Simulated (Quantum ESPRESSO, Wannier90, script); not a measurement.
# CrPdO2: a test of exchange couplings that could not be completed, part 2 of 2

Aim: exchange couplings of CrPdO2 from a Wannier model, and a test of them on the energies of other orders.

Quantum ESPRESSO, Wannier90 and TB2J; PBE with U = 3.5 eV on Cr, plane waves, collinear spins.

So far. Step 2 (Collinear state): The run ends ferromagnetic, in the typed pattern.

In doubt: a PseudoDojo file used here is known to give poor structures and forces, which bears on pressures, cells, forces and phonons.

## Step 8: Order ferro +

Level of this step: PBE+U plane-wave DFT, collinear spins, PseudoDojo norm-conserving scalar-relativistic potentials (Quantum ESPRESSO).

The input, order.in:

```
&control
  calculation = 'scf', prefix = 'w', outdir = './tmp', pseudo_dir = './pseudo'
/
&system
  ibrav = 0, nat = 4, ntyp = 3
  ecutwfc = 80
  occupations = 'smearing', smearing = 'fd', degauss = 0.003675
  nspin = 2
  starting_magnetization(1) = 0.321
/
&electrons
  conv_thr = 1e-07, mixing_beta = 0.25, mixing_mode = 'local-TF', electron_maxstep = 100
/
CELL_PARAMETERS angstrom
 1.47205629 0.84989210 6.01939764
 -1.47205629 0.84989210 6.01939764
 0.00000000 -1.69978419 6.01939764
ATOMIC_SPECIES
 Cr 1.0 Cr.upf
 Pd 1.0 Pd.upf
 O 1.0 O.upf
ATOMIC_POSITIONS crystal
 Cr 0.50000000 0.50000000 0.50000000
 Pd 0.00000000 0.00000000 0.00000000
 O 0.88867409 0.88867409 0.88867409
 O 0.11132591 0.11132591 0.11132591
K_POINTS automatic
 12 12 12 0 0 0
HUBBARD ortho-atomic
 U Cr-3d 3.5
```

Run with:

```
$ OMP_NUM_THREADS=1 mpirun -n 4 pw.x -nk 4 -in order.in > order.out
```

Log:

```text
[excerpt: banner, timings and solver notes left out]
[banner, memory and clock lines left out]
     bravais-lattice index     =            0
     lattice parameter (alat)  =      11.8198  a.u.
     unit-cell volume          =     304.9222 (a.u.)^3
     number of atoms/cell      =            4
     number of atomic types    =            3
     number of electrons       =        44.00
[...]
ewald contribution        =    -357.33782371 Ry
     Hubbard energy            =       0.14029532 Ry
     total magnetization       =     2.88 Bohr mag/cell
     absolute magnetization    =     3.23 Bohr mag/cell
     convergence has been achieved in  13 iterations
     XML data file, charge density, pseudopotentials, collected wavefunctions
                                        0.00s GPU  (    4245 calls)
     Hubbard U routines
     Hubbard U routines
[key lines of the parts left out:]
!    total energy              =    -515.07675881 Ry
the Fermi energy is    13.7127 ev
```

Elapsed: 9.6 min, on 4 MPI ranks of Intel Xeon Platinum 8375C at 2.90GHz (Ice Lake), shared host; 39 min of CPU time.

The run ends ferromagnetic, with a largest moment of 2.46 μB and -0.004 eV an atom from the first run.

## Step 9: Order antiferro q=(0,1/2,1/2) +−

The input, order.in:

```
&control
  calculation = 'scf', prefix = 'w', outdir = './tmp', pseudo_dir = './pseudo'
/
&system
  ibrav = 0, nat = 8, ntyp = 4
  ecutwfc = 80
  occupations = 'smearing', smearing = 'fd', degauss = 0.003675
  nspin = 2
  starting_magnetization(1) = 0.321
  starting_magnetization(2) = -0.321
/
&electrons
  conv_thr = 1e-07, mixing_beta = 0.25, mixing_mode = 'local-TF', electron_maxstep = 100
/
CELL_PARAMETERS angstrom
 1.47205629 0.84989210 6.01939764
 -2.94411258 1.69978419 12.03879528
 -1.47205629 -0.84989210 12.03879528
ATOMIC_SPECIES
 Cr1 1.0 Cr.upf
 Cr2 1.0 Cr.upf
 Pd 1.0 Pd.upf
 O 1.0 O.upf
ATOMIC_POSITIONS crystal
 Cr1 0.50000000 0.00000000 0.50000000
 Cr2 0.50000000 0.50000000 0.50000000
 Pd 0.00000000 0.00000000 0.00000000
 Pd 0.00000000 0.50000000 0.00000000
 O 0.88867409 0.00000000 0.88867409
 O 0.88867409 0.50000000 0.88867409
 O 0.11132591 0.00000000 0.11132591
 O 0.11132591 0.50000000 0.11132591
K_POINTS automatic
 12 12 12 0 0 0
HUBBARD ortho-atomic
 U Cr1-3d 3.5
 U Cr2-3d 3.5
```

Log:

```text
[excerpt: banner, timings and solver notes left out]
[banner, memory and clock lines left out]
     bravais-lattice index     =            0
     lattice parameter (alat)  =      11.8198  a.u.
     unit-cell volume          =     609.8445 (a.u.)^3
     number of atoms/cell      =            8
     number of atomic types    =            4
     number of electrons       =        88.00
     number of Kohn-Sham states=           53
     kinetic-energy cutoff     =      80.0000  Ry
[...]
0.988 -0.001 -0.001  0.001  0.002
      -0.001  0.950 -0.004 -0.003 -0.033
      -0.001 -0.004  0.954 -0.029 -0.003
       0.001 -0.003 -0.029  0.961 -0.001
       0.002 -0.033 -0.003 -0.001  0.960
     Number of occupied Hubbard levels =   10.4197
     total energy              =   -1029.92538004 Ry
     estimated scf accuracy    <      13.03169959 Ry
     total magnetization       =     0.00 Bohr mag/cell
     absolute magnetization    =     9.31 Bohr mag/cell
     iteration #  2     ecut=    80.00 Ry     beta= 0.25
     iteration #  2     ecut=    80.00 Ry     beta= 0.25
```

It took 31 min on 4 MPI ranks.

The run was cut off at its time limit.

## Step 10: Order antiferro q=(1/2,1/2,1/2) +−

The input, order.in:

```
&control
  calculation = 'scf', prefix = 'w', outdir = './tmp', pseudo_dir = './pseudo'
/
&system
  ibrav = 0, nat = 8, ntyp = 4
  ecutwfc = 80
  occupations = 'smearing', smearing = 'fd', degauss = 0.003675
  nspin = 2
  starting_magnetization(1) = 0.321
  starting_magnetization(2) = -0.321
/
&electrons
  conv_thr = 1e-07, mixing_beta = 0.25, mixing_mode = 'local-TF', electron_maxstep = 100
/
CELL_PARAMETERS angstrom
 2.94411258 1.69978419 12.03879528
 0.00000000 1.69978419 12.03879528
 1.47205629 -0.84989210 12.03879528
ATOMIC_SPECIES
 Cr1 1.0 Cr.upf
 Cr2 1.0 Cr.upf
 Pd 1.0 Pd.upf
 O 1.0 O.upf
ATOMIC_POSITIONS crystal
 Cr1 0.75000000 0.50000000 0.50000000
 Cr2 0.25000000 0.50000000 0.50000000
 Pd 0.00000000 0.00000000 0.00000000
 Pd 0.50000000 0.00000000 0.00000000
 O 0.55566295 0.88867409 0.88867409
 O 0.05566296 0.88867409 0.88867409
 O 0.94433705 0.11132591 0.11132591
 O 0.44433704 0.11132591 0.11132591
K_POINTS automatic
 12 12 12 0 0 0
HUBBARD ortho-atomic
 U Cr1-3d 3.5
 U Cr2-3d 3.5
```

Log:

```text
[excerpt: banner, timings and solver notes left out]
[banner, memory and clock lines left out]
     bravais-lattice index     =            0
     lattice parameter (alat)  =      23.6397  a.u.
     unit-cell volume          =     609.8445 (a.u.)^3
     number of atoms/cell      =            8
     number of atomic types    =            4
     number of electrons       =        88.00
     number of Kohn-Sham states=           53
     kinetic-energy cutoff     =      80.0000  Ry
     charge density cutoff     =     320.0000  Ry
     scf convergence threshold =      1.0E-07
[...]
0.000  0.000  0.000  1.000  0.000
       0.000  0.000  0.000  0.000  1.000
     occupation matrix ns (before diag.):
       1.000  0.000  0.000  0.000  0.000
       0.000  1.000  0.000  0.000  0.000
       0.000  0.000  1.000  0.000  0.000
       0.000  0.000  0.000  1.000  0.000
       0.000  0.000  0.000  0.000  1.000
     Number of occupied Hubbard levels =   10.0000
     Atomic wfc used for Hubbard projectors are orthogonalized
     Starting wfcs are   54 randomized atomic wfcs
     per-process dynamical memory:  1026.8 Mb
     Self-consistent Calculation
     iteration #  1     ecut=    80.00 Ry     beta= 0.25
     iteration #  1     ecut=    80.00 Ry     beta= 0.25
```

Elapsed: 19 min, on 4 MPI ranks.

The run was cut off at its time limit.

## Step 11: Results

* test of the couplings: not completed

**Reading.** Fewer than two orders converged with their typed signs and full moments, so there is no difference of energies to predict.

[Logs and program files are shortened in this print: banners, set-up blocks, solver, clock and traceback lines can be left out without a mark of their own.]

[Logs are printed without paths, hosts, clocks, repeated set-up lines and the standing remarks that a program may print on its own settings, such as how far it seeks lower states.]

[Hosts, paths, dates, database ids (printed as entryN), source tags and the programs' standing remarks are cut or masked in the printed files.]

[Where a cell is said to come from a database of computed structures, the database is the Materials Project.]

[Lattice constants of own cells that a recipe calls measured were typed without a cited source.]

[This study's Quantum ESPRESSO runs used version 7.5.]
